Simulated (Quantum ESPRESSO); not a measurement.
# HfS2 (P-3m1): potentials for phonons, part 3 of 3

Wanted: the same phonon run on HfS2 (P-3m1) at several levels.

Quantum ESPRESSO 7.5; DFT LDA, scalar-relativistic, plane waves, PseudoDojo norm-conserving pseudopotentials.

So far, highest mode moved by the LO-TO term (cm⁻¹): step 7 (the LO-TO splitting (1 0 0)) 300; step 8 (q direction 0×0×1) 327.

### 9. The LO-TO splitting (1 1 1)

File dynmat.in:

```
 &input
    fildyn='g.dyn',
    asr='crystal',
    fileig='dynmat.eig',
    q(1)=1.0,
    q(2)=1.0,
    q(3)=1.0,
 /
```

Launch:

```bash
$ dynmat.x -in dynmat.in > dynmat.out
```

The program printed:

```text
[banners, grids, parts of the stress and lines that vanish by symmetry left out]
[banner, memory and clock lines left out]
Program DYNMAT v.7.5

     Reading Dynamical Matrix from file g.dyn
     ...Force constants read
     ...epsilon and Z* read
     Acoustic Sum Rule: || Z*(ASR) - Z*(orig)|| =    8.108823E-02
     Acoustic Sum Rule: ||dyn(ASR) - dyn(orig)||=    5.269303E-06

     Polarizability (A^3 units)
     multiply by 0.235448 for Clausius-Mossotti correction
        57.934395    0.000000    0.000000
         0.000000   57.934395    0.000000
         0.000000   -0.000000   28.131732

     IR activities are in (D/A)^2/amu units

# mode   [cm-1]    [THz]      IR
    1     -0.00   -0.0000    0.0000
    2      0.00    0.0000    0.0000
[...]
8    320.10    9.5964    5.6726
    9    334.78   10.0364    0.0000

[end of the log left out, with the tail of the file of modes that dynmat.x writes under the same name]
```

Elapsed: 0.46 s, on 1 thread of Arm Neoverse V2, shared host.

Numbers from this step:

```yaml
highest_mode_moved_by_the_lo_to_term: 320.1 cm⁻¹
```

Zone-centre frequencies as printed; negative means imaginary. Modes:

```csv
mode,frequency (cm⁻¹)
1,0
2,0
3,0
4,154.7
5,265
6,265
7,267.4
8,320.1
9,334.8
```

The field moves 2 modes; the highest of them now lies at 320 cm⁻¹, where the highest that moved away lay at 309.

### 10. Relaxation, LDA, JTH PAW

Each level has its own equilibrium cell, and frequencies belong to that cell.

The potential files change with the level, under the same file names as before.

This step: DFT LDA, scalar-relativistic, plane waves, JTH PAW pseudopotentials (Quantum ESPRESSO 7.5).

File relax.in:

```
 &control
    calculation='vc-relax',
    prefix='x',
    outdir='./tmp',
    pseudo_dir='./pseudo',
    tprnfor=.true.,
    tstress=.true.,
    forc_conv_thr=2.0d-05,
    etot_conv_thr=1.0d-07,
    nstep=40,
 /
 &system
    ibrav=4,
    celldm(1)=6.7074101,
    celldm(3)=1.59889783,
    nat=3,
    ntyp=2,
    ecutwfc=48,
    ecutrho=240.0,
    occupations='fixed',
    nbnd=14,
 /
 &electrons
    conv_thr=1.0d-11,
    mixing_beta=0.7,
    electron_maxstep=100,
 /
 &ions
 /
 &cell
    press_conv_thr=0.2,
 /
ATOMIC_SPECIES
 Hf    178.4900  Hf.upf
 S      32.0600  S.upf
ATOMIC_POSITIONS crystal
 Hf     0.000000000   0.000000000   0.000000000
 S      0.666666667   0.333333333   0.745975690
 S      0.333333333   0.666666667   0.254024310
K_POINTS automatic
 12 12 6 0 0 0
```

Launch:

```bash
$ OMP_NUM_THREADS=1 mpirun -n 4 pw.x -nk 4 -in relax.in > relax.out
```

The program printed:

```text
[banners, grids, parts of the stress and lines that vanish by symmetry left out]
[banner, memory and clock lines left out]
Program PWSCF v.7.5

[...]
kinetic-energy cutoff     =      48.0000  Ry
     charge density cutoff     =     240.0000  Ry
     scf convergence threshold =      1.0E-11
[...]
energy convergence thresh.=      1.0E-07
     force convergence thresh. =      2.0E-05
     press convergence thresh. =      2.0E-01
     Exchange-correlation= SLA PW NOGX NOGC
                           (   1   4   0   0   0   0   0)
[...]
12 Sym. Ops., with inversion, found
[...]
number of k points=   100
[...]
End of self-consistent calculation
[...]
highest occupied, lowest unoccupied level (ev):     8.5148    9.1244
!    total energy              =    -806.21285391 Ry
[...]
convergence has been achieved in  12 iterations
[...]
scf convergence threshold =      1.0E-13
[...]
press convergence thresh. =      2.0E-01
     Exchange-correlation= SLA PW NOGX NOGC
                           (   1   4   0   0   0   0   0)
[...]
12 Sym. Ops., with inversion, found
[...]
number of k points=   100
[...]
c_bands:  1 eigenvalues not converged
[...]
End of self-consistent calculation
[...]
highest occupied, lowest unoccupied level (ev):     8.5176    9.1135
!    total energy              =    -806.21288682 Ry
[...]
convergence has been achieved in  17 iterations
[...]
atom    1 type  1   force =     0.00000000    0.00000000    0.00000000
     atom    2 type  2   force =    -0.00000000   -0.00000000   -0.00000957
     atom    3 type  2   force =     0.00000000    0.00000000    0.00000957
     Total force =     0.000014     Total SCF correction =     0.000001
[...]
total   stress  (Ry/bohr**3)                   (kbar)     P=        0.01
[...]
XML data file, charge density, pseudopotentials, collected wavefunctions
```

Run time: 2.6 min. Hardware: 4 MPI ranks.

The steps of the relaxation:

| step | energy less that of the first step (eV) | largest force (eV/Å) | pressure (GPa) | volume (Å³) |
| --- | --- | --- | --- | --- |
| 1 | 0.0000 | 0.0641 | 0.44 | 61.92 |
| 2 | -0.0003 | 0.0180 | 0.10 | 62.06 |
| 3 | -0.0004 | 0.0039 | -0.01 | 62.10 |
| 4 | -0.0004 | 0.0029 | -0.02 | 62.10 |
| 5 | -0.0004 | 0.0026 | -0.02 | 62.09 |
| 6 | -0.0004 | 0.0026 | -0.02 | 62.09 |
| 7 | -0.0004 | 0.0026 | -0.02 | 62.08 |
| 8 | -0.0004 | 0.0025 | -0.02 | 62.06 |
| 9 | -0.0004 | 0.0023 | -0.01 | 62.03 |
| 10 | -0.0004 | 0.0018 | -0.01 | 62.01 |
| 11 | -0.0004 | 0.0014 | 0.00 | 62.00 |
| 12 | -0.0004 | 0.0003 | 0.00 | 61.99 |
| 13 | -0.0004 | 0.0002 | 0.00 | 61.99 |

```
conventional cell, symmetrised  before  after  change
                         a (Å)   3.549  3.553  +0.1 %
                         b (Å)   3.549  3.553  +0.1 %
                         c (Å)   5.675  5.669  -0.1 %
              volume (Å³/atom)   20.64  20.66  +0.1 %
```

Final coordinates:

```xyz
3
Lattice="3.5534 0.0000 0.0000 -1.7767 3.0773 0.0000 0.0000 0.0000 5.6692" Properties=species:S:1:pos:R:3 pbc="T T T"
Hf    0.0000    0.0000    0.0000
S     1.7767    1.0258    4.2247
S     0.0000    2.0515    1.4445
```

Read from the output:

* volume per atom: 20.66 Å³
* pressure: 6.67e-4 GPa
* gap on the k-mesh: 0.5959 eV

### 11. Self-consistent run for the response, LDA, JTH PAW

File scf.in:

```
 &control
    calculation='scf',
    prefix='x',
    outdir='./tmp',
    pseudo_dir='./pseudo',
    tprnfor=.true.,
    tstress=.true.,
 /
 &system
    ibrav=4,
    celldm(1)=6.71491793,
    celldm(3)=1.59542601,
    nat=3,
    ntyp=2,
    ecutwfc=40.0,
    ecutrho=200.0,
    occupations='fixed',
    nbnd=14,
 /
 &electrons
    conv_thr=1.0d-12,
    mixing_beta=0.7,
    electron_maxstep=100,
 /
ATOMIC_SPECIES
 Hf    178.4900  Hf.upf
 S      32.0600  S.upf
ATOMIC_POSITIONS crystal
 Hf     0.000000000   0.000000000   0.000000000
 S      0.666666667   0.333333333   0.745208164
 S      0.333333333   0.666666667   0.254791836
K_POINTS automatic
 9 9 6 0 0 0
```

Launch:

```bash
$ OMP_NUM_THREADS=1 mpirun -n 4 pw.x -nk 4 -in scf.in > scf.out
```

The program printed:

```text
[banners, grids, parts of the stress and lines that vanish by symmetry left out]
[banner, memory and clock lines left out]
Program PWSCF v.7.5

[...]
kinetic-energy cutoff     =      40.0000  Ry
     charge density cutoff     =     200.0000  Ry
     scf convergence threshold =      1.0E-12
[...]
Exchange-correlation= SLA PW NOGX NOGC
                           (   1   4   0   0   0   0   0)
[...]
12 Sym. Ops., with inversion, found
[...]
number of k points=    62
[...]
End of self-consistent calculation
[...]
highest occupied, lowest unoccupied level (ev):     8.5188    9.1538
!    total energy              =    -806.21174321 Ry
[...]
convergence has been achieved in  13 iterations
[...]
atom    1 type  1   force =     0.00000000    0.00000000    0.00000000
     atom    2 type  2   force =     0.00000000    0.00000000    0.00006605
     atom    3 type  2   force =    -0.00000000    0.00000000   -0.00006605
     Total force =     0.000093     Total SCF correction =     0.000001
[...]
total   stress  (Ry/bohr**3)                   (kbar)     P=       -0.02
[...]
XML data file, charge density, pseudopotentials, collected wavefunctions
```

Elapsed: 9.8 s, on 4 MPI ranks.

Read from the output:

```yaml
pressure: -0.002000 GPa
gap_on_the_k_mesh: 0.6350 eV
```

### 12. Zone-centre response, LDA, JTH PAW

It starts from a fresh copy of the ground state of step 11.

File ph.in:

```
phonons
 &inputph
    prefix='x',
    outdir='./tmp',
    fildyn='g.dyn',
    tr2_ph=1.0d-18,
    epsil=.true.,
 /
0.000000000000 0.000000000000 0.000000000000
```

Launch:

```bash
$ OMP_NUM_THREADS=1 mpirun -n 4 ph.x -nk 4 -in ph.in > ph.out
```

The program printed:

```text
[banners, grids, parts of the stress and lines that vanish by symmetry left out]
[banner, memory and clock lines left out]
Program PHONON v.7.5

[...]
Exchange-correlation= PW
                           (   1   4   0   0   0   0   0)
[...]
kinetic-energy cut-off    =      40.0000  Ry
     charge density cut-off    =     200.0000  Ry
     convergence threshold     =      1.0E-18
[...]
Exchange-correlation= PW
                           (   1   4   0   0   0   0   0)
[...]
q = (   0.0000000   0.0000000   0.0000000 )
     13 Sym.Ops. (with q -> -q+G )
     G cutoff =  228.4292  (  19981 G-vectors)     FFT grid: ( 32, 32, 50)
     G cutoff =  182.7434  (  14341 G-vectors)  smooth grid: ( 27, 27, 45)
     number of k points=    62
[...]
Mode symmetry, D_3d (-3m)  point group:
[...]
Dielectric constant
[...]
End of electric fields calculation
          Dielectric constant in cartesian axis
[...]
atom    2  S     Mean Z*:       -2.71251
[...]
atom    3  S     Mean Z*:       -2.71251
[...]
q = (    0.000000000   0.000000000   0.000000000 )
[...]
freq (    1) =       0.015528 [THz] =       0.517955 [cm-1]
     freq (    2) =       0.015528 [THz] =       0.517955 [cm-1]
     freq (    3) =       0.022574 [THz] =       0.752985 [cm-1]
     freq (    4) =       4.735838 [THz] =     157.970537 [cm-1]
     freq (    5) =       4.735838 [THz] =     157.970537 [cm-1]
     freq (    6) =       7.952342 [THz] =     265.261567 [cm-1]
     freq (    7) =       7.952342 [THz] =     265.261567 [cm-1]
     freq (    8) =       9.284409 [THz] =     309.694551 [cm-1]
     freq (    9) =      10.045127 [THz] =     335.069385 [cm-1]
[...]
Mode symmetry, D_3d (-3m)  point group:
     freq (   1-   2) =          0.5  [cm-1]   --> E_u  L_3'       I
     freq (   3-   3) =          0.8  [cm-1]   --> A_2u L_2'       I
     freq (   4-   5) =        158.0  [cm-1]   --> E_u  L_3'       I
     freq (   6-   7) =        265.3  [cm-1]   --> E_g  L_3        R
     freq (   8-   8) =        309.7  [cm-1]   --> A_2u L_2'       I
     freq (   9-   9) =        335.1  [cm-1]   --> A_1g L_1        R
```

Wall time 5.7 min (4 MPI ranks).

Read from the output:

```yaml
miss_of_the_charge_sum_rule: 0.1044 e
largest_acoustic_frequency_at_the_zone_centre_before_the_sum_rule: 0.75 cm⁻¹
highest_optical_zone_centre_mode_no_lo_to_term: 335.1 cm⁻¹
lowest_optical_zone_centre_mode: 158.0 cm⁻¹
mean_high_frequency_dielectric_constant: 10.81
largest_born_charge_in_size_third_of_the_trace: 5.401 e
```

Born charge (rows field, columns displacement), before the sum rule (e), principal values of the symmetric part by kind of site:

```
atom  atoms with these values    low  middle   high   mean
 Hf1                        1   2.14    7.03   7.03   5.40
  S2                        2  -3.57   -3.57  -1.08  -2.74
```

In full for S2:

```
-3.57  0.00  0.00
 0.00 -3.57  0.00
 0.00  0.00 -1.08
```

The acoustic modes at Γ come out as far as 0.8 cm⁻¹ from zero, where they should vanish, a small numerical error; the Born charges miss their sum rule by 0.10 e, too much: mesh or cutoff is short for the field response.

### 13. Zone-centre analysis, LDA, JTH PAW

File dynmat.in:

```
 &input
    fildyn='g.dyn',
    asr='crystal',
    fileig='dynmat.eig',
    lperm=.true.,
 /
```

Launch:

```bash
$ dynmat.x -in dynmat.in > dynmat.out
```

The program printed:

```text
[banners, grids, parts of the stress and lines that vanish by symmetry left out]
[banner, memory and clock lines left out]
Program DYNMAT v.7.5

     Reading Dynamical Matrix from file g.dyn
     ...Force constants read
     ...epsilon and Z* read
     Acoustic Sum Rule: || Z*(ASR) - Z*(orig)|| =    8.536240E-02
     Acoustic Sum Rule: ||dyn(ASR) - dyn(orig)||=    7.904904E-06
     A direction for q was not specified:TO-LO splitting will be absent

     Polarizability (A^3 units)
     multiply by 0.234265 for Clausius-Mossotti correction
        58.322558    0.000000    0.000000
         0.000000   58.322558    0.000000
[...]
IR activities are in (D/A)^2/amu units

# mode   [cm-1]    [THz]      IR
    1     -0.00   -0.0000    0.0000
    2      0.00    0.0000    0.0000
[...]
8    309.70    9.2844    2.2512
    9    335.07   10.0451    0.0000

Electronic dielectric permittivity tensor (relative, adimensional)
[...]
... with zone-center polar mode contributions
[...]
0.000000   46.475918    0.000000
        -0.000000    0.000000    7.580389

[end of the log left out, with the tail of the file of modes that dynmat.x writes under the same name]
```

Run time: 0.47 s. Hardware: 1 thread.

Read from the output:

* mean static dielectric constant: 33.51

Unit eigenvectors of the mass-weighted matrix after the sum rule; no LO-TO term. Modes at Γ, with each element's share of the kinetic energy:

| mode | frequency (cm⁻¹) | symmetry | Hf % | S % |
| --- | --- | --- | --- | --- |
| 1 | 0.0 | acoustic | 74 | 26 |
| 2 | 0.0 | acoustic | 74 | 26 |
| 3 | 0.0 | acoustic | 74 | 26 |
| 4 | 158.0 | Eu | 26 | 74 |
| 5 | 158.0 | Eu | 26 | 74 |
| 6 | 265.3 | Eg | 0 | 100 |
| 7 | 265.3 | Eg | 0 | 100 |
| 8 | 309.7 | A2u | 26 | 74 |
| 9 | 335.1 | A1g | 0 | 100 |

With LDA and JTH PAW the highest optical mode lies at 335 cm⁻¹, +0.1 % from the first level, in a cell 0.1 % larger.

### 14. All levels side by side

Crystal sum rule. Levels:

```csv
functional,potentials,ecutwfc (Ry),k mesh,volume (Å³/atom),pressure (GPa),gap (eV),optical mode 1 (cm⁻¹),optical mode 2 (cm⁻¹),optical mode 3 (cm⁻¹),optical mode 4 (cm⁻¹),optical mode 5 (cm⁻¹),optical mode 6 (cm⁻¹),mean ε∞,CPU time (s)
LDA,PseudoDojo norm-conserving,58,9x9x6,20.64,-0.01,0.654,154.7,154.7,265,265,308.7,334.8,10.74,1882
LDA,JTH PAW,40,9x9x6,20.66,0,0.635,158,158,265.3,265.3,309.7,335.1,10.81,1395
```

### 15. What came out

```
space group after relaxation                                                            : P-3m1
volume per atom                                                                         : 20.6 Å³
gap on the k-mesh                                                                       : 0.654 eV
highest optical zone-centre mode (no LO-TO term)                                        : 334.8 cm⁻¹
lowest optical zone-centre mode                                                         : 154.7 cm⁻¹
highest mode moved by the LO-TO term (probably not converged in the k mesh)             : 326.8 cm⁻¹
mean high-frequency dielectric constant (probably not converged in the k mesh)          : 10.7
largest Born charge in size (third of the trace) (probably not converged in the k mesh) : 5.41 e
mean static dielectric constant (probably not converged in the k mesh)                  : 34.5
imaginary optical modes at the zone centre, first level (no q mesh in this session)     : none
highest listed optical mode, LDA with PseudoDojo NC                                     : 334.8 cm⁻¹
highest listed optical mode, LDA with JTH PAW                                           : 335.1 cm⁻¹
```

Counted from their means, the levels span 0.1 % in volume and 0.1 % in the highest listed mode, with one functional throughout. Left out of this account: PBE+D3(BJ) with GBRV ultrasoft, since it is gradient-corrected and no frozen-mode check or second program bears its response out; PBE with PseudoDojo NC, since it is gradient-corrected and no frozen-mode check or second program bears its response out; PBEsol with PseudoDojo NC, since it is gradient-corrected and no frozen-mode check or second program bears its response out; Wu-Cohen GGA with GBRV ultrasoft, since it is gradient-corrected and no frozen-mode check or second program bears its response out; vdW-DF-cx with GBRV ultrasoft, since it is gradient-corrected and no frozen-mode check or second program bears its response out. What is said of the levels holds for those shown. At the LDA level the optical modes of HfS2 (P-3m1) at the zone centre (no LO-TO term) run from 155 to 335 cm⁻¹. Along the directions run, the highest mode that the macroscopic field moves lies at 327 cm⁻¹. Lattice motion raises the mean dielectric constant from 10.74 to 34.49. The Born charges miss their sum rule by 0.099 e, a sign that the k mesh or the cutoff is short for the field response. ε∞, the Born charges and what follows from them are probably not converged in the k mesh. Of the 6 optical modes, 3 are infrared active alone and 3 are Raman active alone; inversion symmetry keeps the two sets apart. These are harmonic frequencies at zero temperature: anharmonic shifts and linewidths and thermal expansion are left out. Spin-orbit coupling is left out, which can matter for the heavy elements here. The structure comes from a database and need not be the phase that is stable at ambient conditions.

Computed beside measured:

```
                                      quantity  measured  LDA PseudoDojo norm-conserving, Quantum ESPRESSO  LDA JTH, Quantum ESPRESSO
                        lattice constant a (Å)      3.63                                    3.549 (-2.2 %)             3.553 (-2.1 %)
                        lattice constant c (Å)      5.86                                    5.675 (-3.2 %)             5.669 (-3.3 %)
             band gap (gap on the k-mesh) (eV)      1.96                                   0.65 (-1.31 eV)            0.60 (-1.36 eV)
     Raman mode, Eg (in-plane) at Gamma (cm⁻¹)     260.8                                      265 (+1.6 %)               265 (+1.7 %)
Raman mode, A1g (out-of-plane) at Gamma (cm⁻¹)     337.4                                      335 (-0.8 %)               335 (-0.7 %)
```

Measured values from pmc:9565717 (2022), arxiv:2210.12074 (2022) and arxiv:2212.05924 (2022).

**Verdict.** The lattice constant a is off by -2.2 % at LDA PseudoDojo norm-conserving, Quantum ESPRESSO: a clear miss. The lattice constant c is off by -3.2 % at LDA PseudoDojo norm-conserving, Quantum ESPRESSO: a clear miss. The band gap is off by -1.31 eV at LDA PseudoDojo norm-conserving, Quantum ESPRESSO. Local and semilocal functionals usually give gaps below the measured ones. The computed gap is read on a k-mesh, which can miss the band edges. Spin-orbit coupling, left out here, can change the gap with such heavy elements. Zero-point and thermal motion shift the measured gap. The Raman mode is off by +1.6 % at LDA PseudoDojo norm-conserving, Quantum ESPRESSO: good agreement. The Raman mode is off by -0.8 % at LDA PseudoDojo norm-conserving, Quantum ESPRESSO: good agreement. The grades are ours: good and fair within 0.7 and 1.5 % for the lattice constant a, 0.8 and 2 % for the lattice constant c and 3 and 7 % for the Raman mode. Zero-point motion and thermal expansion (measured at up to 300 K) are not in the computed lattice constants and Raman mode. Limits of convergence are named above.

[Host names and launcher messages were left out of these logs when they were recorded.]

[Logs are printed without paths, hosts, clocks, repeated set-up lines and the standing remarks that a program may print on its own settings, such as how far it seeks lower states.]

[Hosts, paths, dates, database ids (printed as entryN), source tags and the programs' standing remarks are cut or masked in the printed files.]
